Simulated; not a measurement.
# The substitutional impurity I_F in Rb2SiF6 (Fm-3m) at charge +1, part 2 of 3

Aim: the structure, spin and electronic states of I_F in Rb2SiF6 (Fm-3m) with charge +1. The model is a cell of 72 host atoms with 1 F taken out and 1 I put in.

Plane-wave PAW DFT, LDA; relaxation and single points of a defect supercell at fixed charge in a uniform background.

So far. Step 2 (Relaxation, LDA): Among the bonds that opened: F22–I15 2.39 to 3.24 Å; F52–I15 2.39 to 3.24 Å; Si66–I15 1.69 to 2.94 Å.

## 3. Single point

Level of this step: plane-wave PAW DFT, LDA; single point of a charged defect supercell on the structure relaxed with LDA.

This run also reports how far each state near the gap is spread, and the spin density at the nuclei.

The input, qp1_M1.point/input.yaml:

```yaml
crystal:
  checkpoint: "../qp1_M1.relax.run"
  host: checkpoint
total_charge: 1
basis:
  ecutwfc: 420
  xc_grid: 2
hamiltonian:
  xc: lda
kpoints:
  mp_grid: { grid: [1, 1, 1], shift: [0.25, 0.25, 0.25] }
magnetization:
  spin_polarized: true
  initial_magnetization: 1
  spin_locking: { lock_magnetization: hard }
scf:
  occupations: { method: fixed }
  max_iter: 60
output:
  forces: true
  eigenvalues: true
  charged_corrections:
    epsilon: 2.05
    static_epsilon: 4.75
    defect_position: [0.398113, 0.398113, 0.601887]
  eigenstates: { localisation: true }
  populations: true
  efg: {}
  band_densities: [{ bands: [v1, v1] }, { bands: [c1, c1] }]
  write_density: true
  write_potential: true
  volumetric_format: npy
  elf: true
checkpoint:
  write: "../qp1_M1.point.run"
  compress: false
  write_wavefunctions: false
  write_every: 100000
```

On the command line:

```bash
$ dft run input.yaml --threads 4 --pin off --max-ram 6594MiB --backend cpu --events-out ev --progress --plain --runs-dir out
```

Numbers of over 12 decimals in the logs are rounded to 6 here.

The log of the run:

```text
[...]
crystal.checkpoint: the structure is that of <dir>, a `relax` run, at its step 14: its result, under lda at a charge of 1 e; 72 atoms read, 1 with a starting moment; this run starts in the magnetic order that was found there; [...]
Rb, I: output.efg is read without spin–orbit coupling, which moves field gradients at and beside such atoms by some per cent and up to a factor of two; PAW files take it under magnetization.noncollinear and magnetization.spin_orbit
[...]
Crystal: 72 atoms, lattice volume = 1078.958 Å³
Basis set: ecut = 420 eV, 21187 PW (Γ), exchange–correlation on 160×160×160 points (8 copies of the dense FFT grid, shifted against one another)
Bands: 333, of which v1, the nominal top of the filled ones, is band 261 counted from 1 (260 counted from 0)
Symmetry: 1 space group operations
[...]
k-points: 1
[...]
Starting moments: Σ|m| = 1 μB on 1 of 72 sites
[...]
SCF iter   1: F=—  HF=-100409.066546 eV  |F-HF|=—  |Δ(HF+E_count)|=         —  Δρ=4.68e-2 (↑4.37e-2 ↓4.68e-2)  dr2=1.10e2  dr2_m=8.06e-1  M=1.000 μB ∫|m|=1.016 μB  β_m=0.30  ethr=3.10e-3  ⟨swp⟩=6.0  Hψ=2595  notcnv=0  defer=138
[...]
SCF iter  13: F=-100364.116984 eV  HF=-100364.116984 eV  |F-HF|=2.39e-9  |Δ(HF+E_count)|=   1.23e-8  Δρ=6.39e-7 (↑6.20e-7 ↓6.39e-7)  dr2=1.75e-8  dr2_m=1.17e-10  M=1.000 μB ∫|m|=1.054 μB  ethr=1.92e-11  ⟨swp⟩=8.0  Hψ=4045  notcnv=0
SCF 1 converged in 13 iterations: F = -100364.116984 eV  dr2 = 1.75e-8
[...]
SCF converged after 13 iterations
Stability checked in part: among states of this total moment the steps that led to this state did not find it unstable. No probe was made; neither looks for a lower state of another moment (fixed_total_moment; see scf.lower_state_search)
Magnetization: 1.0000 μB (261.0000 up, 260.0000 down)
Absolute magnetization: 1.0512 μB (∫|ρ↑−ρ↓|, with the PAW one-centre terms)
[...]
Per-site moments (μB) at R_I (Å): [(0.00515701, 1.083929), (1.2492741018652023e-5, 1.152134), (-1.146304335734584e-5, 0.696539), [... 69 left out ...]
Free energy (F): -100364.116984 eV
[...]
Internal energy: -100364.116984 eV  (E = F + TS)
E sigma→0 (E₀):  -100364.116984 eV
Fermi energy:    3.596425 (↑ 3.362253, ↓ 3.596425) eV
[...]
--- Forces (eV/Å), atoms counted from 1 ---
  atom   1  Rb    -0.00250587    -0.00396875     0.00203024
  atom   2  Rb     0.00197674     0.00224817    -0.00205238
  [... 7 atoms left out ...]
  atom  10  Rb    -0.00044200     0.00049309     0.00163011
  [... 4 atoms left out ...]
  atom  15  I      0.00720984    -0.00054650     0.00694699
  [... 6 atoms left out ...]
  atom  22  F     -0.00091191     0.00174001     0.00297558
  [... 6 atoms left out ...]
  atom  29  Rb    -0.00091253     0.00141857     0.00129194
  [... 6 atoms left out ...]
  atom  36  F      0.00027043    -0.00011666     0.00204916
  [... 7 atoms left out ...]
  atom  44  F      0.00176599     0.00016984     0.00062656
  [... 2 atoms left out ...]
  atom  47  Rb    -0.00281640     0.00509084     0.00288814
  [... 4 atoms left out ...]
  atom  52  F     -0.00078415    -0.00062518     0.00286326
  [... 13 atoms left out ...]
  atom  66  Si     0.00339661    -0.00166555    -0.00715606
  [... 6 atoms left out ...]
  max |Σ_I F_I| component: 1.88e-5 eV/Å
--- PAW observables at the nuclei: V_zz in 10²¹ V/m², potentials from the cell's mean, atoms counted from 1 ---
  atom   1  Rb V_zz =    -1.255059   η = 0.3465   by run symmetry: allowed
            electrostatic potential = -5306.443918 V   contact ρ = 360321.877532 e/Å³   contact ρ_s (e/Å³): all electrons +0.157058, valence +0.158055
  [... 16 lines on atoms farther from the defect left out ...]
  atom  10  Rb V_zz =    -1.251987   η = 0.2909   by run symmetry: allowed
[...]
atom  15  I  V_zz =  +117.314538   η = 0.3687   by run symmetry: allowed
[...]
atom  22  F  V_zz =   +10.868211   η = 0.2662   by run symmetry: allowed
[...]
atom  29  Rb V_zz =    -1.229616   η = 0.4145   by run symmetry: allowed
[...]
atom  36  F  V_zz =   +10.645378   η = 0.3782   by run symmetry: allowed
[...]
atom  44  F  V_zz =   +10.637307   η = 0.3809   by run symmetry: allowed
[...]
atom  47  Rb V_zz =    -1.217071   η = 0.3053   by run symmetry: allowed
[...]
atom  52  F  V_zz =   +10.862314   η = 0.2685   by run symmetry: allowed
[...]
atom  66  Si V_zz =    +3.699619   η = 0.0484   by run symmetry: allowed
[...]
--- Charged-cell corrections in eV (Makov–Payne, q = +1.000 e, ε = 2.050 of the electrons, 4.750 with the ions) ---
[...]
E_corr1          = +0.989022  (monopole, q²α_M/2εL)
  F Makov-Payne    = n/a  (the rows are of the electrons' constant alone; dft place-levels tells what screens the charge)
[...]
--- Band table (eV) ---
[...]
--- Löwdin populations: 72 sites ---
  site symbol       q [e]    m [muB]
     0     Rb      8.1426     0.0052
     1     Rb      8.1334     0.0000
  [... 7 atoms left out ...]
     9     Rb      8.1424     0.0051
  [... 4 atoms left out ...]
    14      I     16.7325     0.8073
  [... 6 atoms left out ...]
    21      F      7.4872    -0.0007
  [... 6 atoms left out ...]
    28     Rb      8.1416     0.0057
  [... 6 atoms left out ...]
    35      F      7.4825     0.0063
  [... 7 atoms left out ...]
    43      F      7.4826     0.0067
  [... 2 atoms left out ...]
    46     Rb      8.1418     0.0058
  [... 4 atoms left out ...]
    51      F      7.4870    -0.0007
  [... 13 atoms left out ...]
    65     Si      2.2647    -0.0040
  [... 6 atoms left out ...]
  spilling = 0.006351 (of n_electrons = 521.000000)
--- Band densities, each state counted as filled ---
  window                                       electrons  max residual (eV)  cut levels
  bands: [v1, v1]                    1.000000 + 1.000000             2.7e-4           0
  bands: [c1, c1]                    1.000000 + 1.000000             3.3e-4           0
```

Wall time 79 s (4 threads of Arm Neoverse V2, shared host); peak memory 3.5 GiB.

States next to the filling edge at the first k-point, on the run's own zero (eigenstates.tsv). The participation number counts the atoms that a state is spread over, of 72; bands count from 0.

```csv
spin,band,energy (eV),occupation,participation,largest share on,share
down,254,1.635,1.00,16.4,F45,0.11
down,255,1.636,1.00,13.7,F35,0.13
down,256,1.647,1.00,12.9,F58,0.11
down,257,1.667,1.00,11.5,F58,0.12
down,258,3.189,1.00,2.4,I15,0.63
down,259,3.596,1.00,2.0,I15,0.70
down,260,3.950,0.00,2.2,I15,0.66
down,261,9.117,0.00,15.3,Si66,0.20
down,262,9.827,0.00,21.3,Si66,0.17
down,263,10.743,0.00,65.0,F44,0.02
down,264,11.165,0.00,45.0,F44,0.05
up,255,1.636,1.00,10.5,F35,0.15
up,256,1.644,1.00,13.3,F58,0.11
up,257,1.666,1.00,11.5,F58,0.12
up,258,2.989,1.00,2.4,I15,0.63
up,259,3.218,1.00,2.3,I15,0.64
up,260,3.362,1.00,2.0,I15,0.69
up,261,9.082,0.00,13.5,Si66,0.21
up,262,9.793,0.00,24.1,Si66,0.16
up,263,10.734,0.00,65.0,F44,0.03
up,264,11.153,0.00,44.6,F44,0.06
up,265,11.216,0.00,52.1,F70,0.04
```

Under LDA at one point at (¼, ¼, ¼), the highest filled state is spin down, spread over 2 of 72 atoms, and the lowest empty one, 0.35 eV above it, is spin down, spread over 2 of 72 atoms.

Löwdin populations of the atoms near the centre, and their excess over far atoms of the same element, which can also hold differences between inequivalent host sites (the log counts sites from 0):

```csv
atom,distance from the centre (Å),electrons,excess
I15,1.33,16.732,-
Si66,1.61,2.265,0.043
F44,2.16,7.483,-0.033
F36,2.16,7.482,-0.033
F52,2.20,7.487,-0.029
F22,2.20,7.487,-0.028
Rb47,3.19,8.142,0.013
Rb1,3.19,8.143,0.013
```

The largest moments in the atoms' spheres: I15 0.44, F17 0.06, F18 0.06, F44 0.01, F36 0.01, F42 0.01 μB.

Contact couplings A = (2/3) μ0 ge μB gN μN ρs / (2S h), for each element's most abundant magnetic isotope:

```csv
atom,isotope,distance from the centre (Å),contact spin density (e/Å³),A (MHz)
F17,19F,3.37,0.714,445.4
F18,19F,3.37,0.710,442.5
I15,127I,1.33,-0.367,-48.9
F36,19F,2.16,0.0245,15.3
F44,19F,2.16,0.0227,14.2
F16,19F,3.65,-0.0199,-12.4
F13,19F,3.64,-0.0197,-12.3
Rb1,85Rb,3.19,0.157,10.1
Rb10,85Rb,3.20,0.152,9.7
Rb29,85Rb,3.20,0.150,9.6
```

Spin density in the ac plane at fractional y = 0.396, through the centre, with atoms of Rb and F within 0.45 Å of it.

Ten even steps from '_' (0.00 e/Å³) to '@' (0.21 e/Å³), each cell a mean:
```
__....__________________________________________________________
__..==::________________________________________________________
____..##@@..____________________________________________________
______::++..____________________________________________________
______________....______________________________________________
__________..::====--..__________________________________________
__________..--##@@##==..________________________________________
____________..==****==::________________________________________
________________......__________________________________________
________________________________________________________________
________________________________________________________________
________________________________________________________________
________________________________________________________________
________________________________________________________________
________________________________________________________________
________________________________________________________________
________________________________________________________________
________________________________________________________________
________________________________________________________________
________________________________________________________________
________________________________________________________________
__________________________________________________________..____
________________________________________________________________
________________________________________________________________
```
Columns run along a (11.5 Å), rows up along c (11.5 Å). Atoms in or near the plane, at fractional coordinates: Rb at (0.36, 0.35), F at (0.40, 0.10), F at (0.10, 0.10), F at (0.09, 0.39), Rb at (0.38, 0.90), F at (0.08, 0.60), F at (0.10, 0.90), Rb at (0.87, 0.37), F at (0.90, 0.10), F at (0.61, 0.10), F at (0.58, 0.42), Rb at (0.87, 0.87), F at (0.87, 0.59), F at (0.59, 0.62) and more.

ELF in the ac plane at fractional y = 0.396, through the centre, with atoms of Rb and F within 0.45 Å of it. It is the smooth field of the valence electrons, not physical close to the nuclei.

Ten even steps from '_' (0.00) to '@' (0.87), each cell a mean:
```
::**##++::______++@@@@@@##--____::++##**--..____--##%%##--..____
==%%%%##%%++..__++@@@@%%%%@@++__--%%%%##%%++....**@@@@@@@@##::__
..##%%**%%@@==__::%%@@**++%%@@==..**%%**##@@++..++@@%%==++@@%%::
__::##%%@@%%++..__--%%@@%%@@@@%%..::##@@@@@@##::..##@@++--##@@##
::__..--====::....__::**%%@@@@##::__..==####**::__::%%@@@@@@@@%%
..________..--==++++--....----..________......______..==##%%##==
......__..++##******##++::______::----..__________....____....__
**%%##==..==%%####**####**::__::##@@%%##==______::++####++..__::
%%@@%%%%++..++%%%%######%%**::::##%%##%%%%==____::**@@@@@@##::::
++%%**##@@==..++%%%%##%%%%##==::++%%####@@##::____++%%%%##%%**..
..++%%%%@@##::..==##%%%%##**==::::==##%%%%##--____..++%%%%%%%%==
....::==++++..____..::----::..::====--::----..____..__::++**++::
--****--..______--++==::..____--##%%%%++::____..++%%##++::..____
**%%%%%%##::__::%%@@@@@@##--__::%%%%**%%##--__::##@@@@@@@@++..__
==%%%%**@@##..::%%@@##**@@@@==__++%%%%%%@@##....**@@%%==**@@##..
__++%%@@@@@@==__++@@##..==@@@@--__==%%@@@@##::__--%%@@++--%%@@++
..__--**####==__..##@@%%##@@@@##..__::==++==..____==%%@@@@@@@@%%
..______..::..____..==##%%@@%%++____________________..==**%%##++
__::::..____________....::::::..__..::..__________..::::......__
--##%%##++..______--**####==..__::##%%##++..______==##%%##++..__
--%%%%%%@@##::____--%%@@%%%%**..::%%@@%%@@##::____--%%@@%%%%**..
..**%%**##@@**..__..++@@##**%%**..++%%**##@@**..__..**@@##**%%**
::::**%%%%@@**..____..==%%%%%%##--::++%%%%@@##::____..++%%%%%%##
..::::::==++--__..==++::::==++==....::::==++==..__....__::++++--
```
Columns run along a (11.5 Å), rows up along c (11.5 Å). Atoms in or near the plane, at fractional coordinates: Rb at (0.36, 0.35), F at (0.40, 0.10), F at (0.10, 0.10), F at (0.09, 0.39), Rb at (0.38, 0.90), F at (0.08, 0.60), F at (0.10, 0.90), Rb at (0.87, 0.37), F at (0.90, 0.10), F at (0.61, 0.10), F at (0.58, 0.42), Rb at (0.87, 0.87), F at (0.87, 0.59), F at (0.59, 0.62) and more.

ELF of down spins in the ac plane at fractional y = 0.396, through the centre, with atoms of Rb and F within 0.45 Å of it. It is the smooth field of the valence electrons, not physical close to the nuclei.

Values, 13 rows by 16 columns, each cell a mean:
```
0.47 0.64 0.36 0.07 0.65 0.82 0.62 0.15 0.41 0.65 0.37 0.08 0.60 0.77 0.44 0.08
0.35 0.71 0.75 0.29 0.42 0.75 0.68 0.66 0.29 0.71 0.76 0.32 0.59 0.60 0.59 0.54
0.13 0.23 0.40 0.22 0.07 0.35 0.67 0.63 0.10 0.26 0.53 0.31 0.13 0.67 0.78 0.77
0.19 0.12 0.21 0.37 0.30 0.36 0.13 0.07 0.30 0.24 0.04 0.01 0.10 0.21 0.21 0.16
0.73 0.70 0.30 0.63 0.65 0.66 0.61 0.21 0.72 0.73 0.49 0.04 0.38 0.78 0.61 0.19
0.42 0.67 0.70 0.22 0.65 0.75 0.68 0.33 0.43 0.65 0.74 0.16 0.13 0.65 0.73 0.49
0.28 0.33 0.27 0.07 0.22 0.25 0.13 0.18 0.57 0.42 0.21 0.06 0.33 0.34 0.32 0.21
0.63 0.69 0.54 0.15 0.78 0.77 0.58 0.16 0.69 0.68 0.56 0.11 0.76 0.75 0.68 0.20
0.24 0.69 0.77 0.23 0.61 0.53 0.63 0.59 0.21 0.63 0.65 0.13 0.47 0.70 0.62 0.69
0.07 0.09 0.21 0.08 0.09 0.47 0.70 0.57 0.06 0.05 0.07 0.02 0.04 0.31 0.58 0.52
0.41 0.61 0.28 0.02 0.15 0.53 0.43 0.11 0.38 0.62 0.29 0.02 0.19 0.60 0.46 0.10
0.40 0.68 0.75 0.27 0.09 0.67 0.68 0.58 0.38 0.69 0.74 0.30 0.11 0.70 0.67 0.57
0.19 0.40 0.61 0.27 0.17 0.28 0.49 0.56 0.19 0.39 0.61 0.33 0.06 0.19 0.53 0.53
```
Columns run along a (11.5 Å), rows up along c (11.5 Å). Atoms in or near the plane, at fractional coordinates: Rb at (0.36, 0.35), F at (0.40, 0.10), F at (0.10, 0.10), F at (0.09, 0.39), Rb at (0.38, 0.90), F at (0.08, 0.60), F at (0.10, 0.90), Rb at (0.87, 0.37), F at (0.90, 0.10), F at (0.61, 0.10), F at (0.58, 0.42), Rb at (0.87, 0.87), F at (0.87, 0.59), F at (0.59, 0.62) and more.

[end of part 2 of 3]

[Logs are printed without paths, hosts, clocks, repeated set-up lines and the standing remarks that a program may print on its own settings, such as how far it seeks lower states.]

[Hosts, paths, dates, database ids (printed as entryN), source tags and the programs' standing remarks are cut or masked in the printed files.]

[A defect's name tells the site on which it was built; relaxed atoms can leave that site.]

[For some hosts the program warned that the k-mesh of the response run may be too coarse for force constants and the static dielectric constant; such warnings are not shown here.]
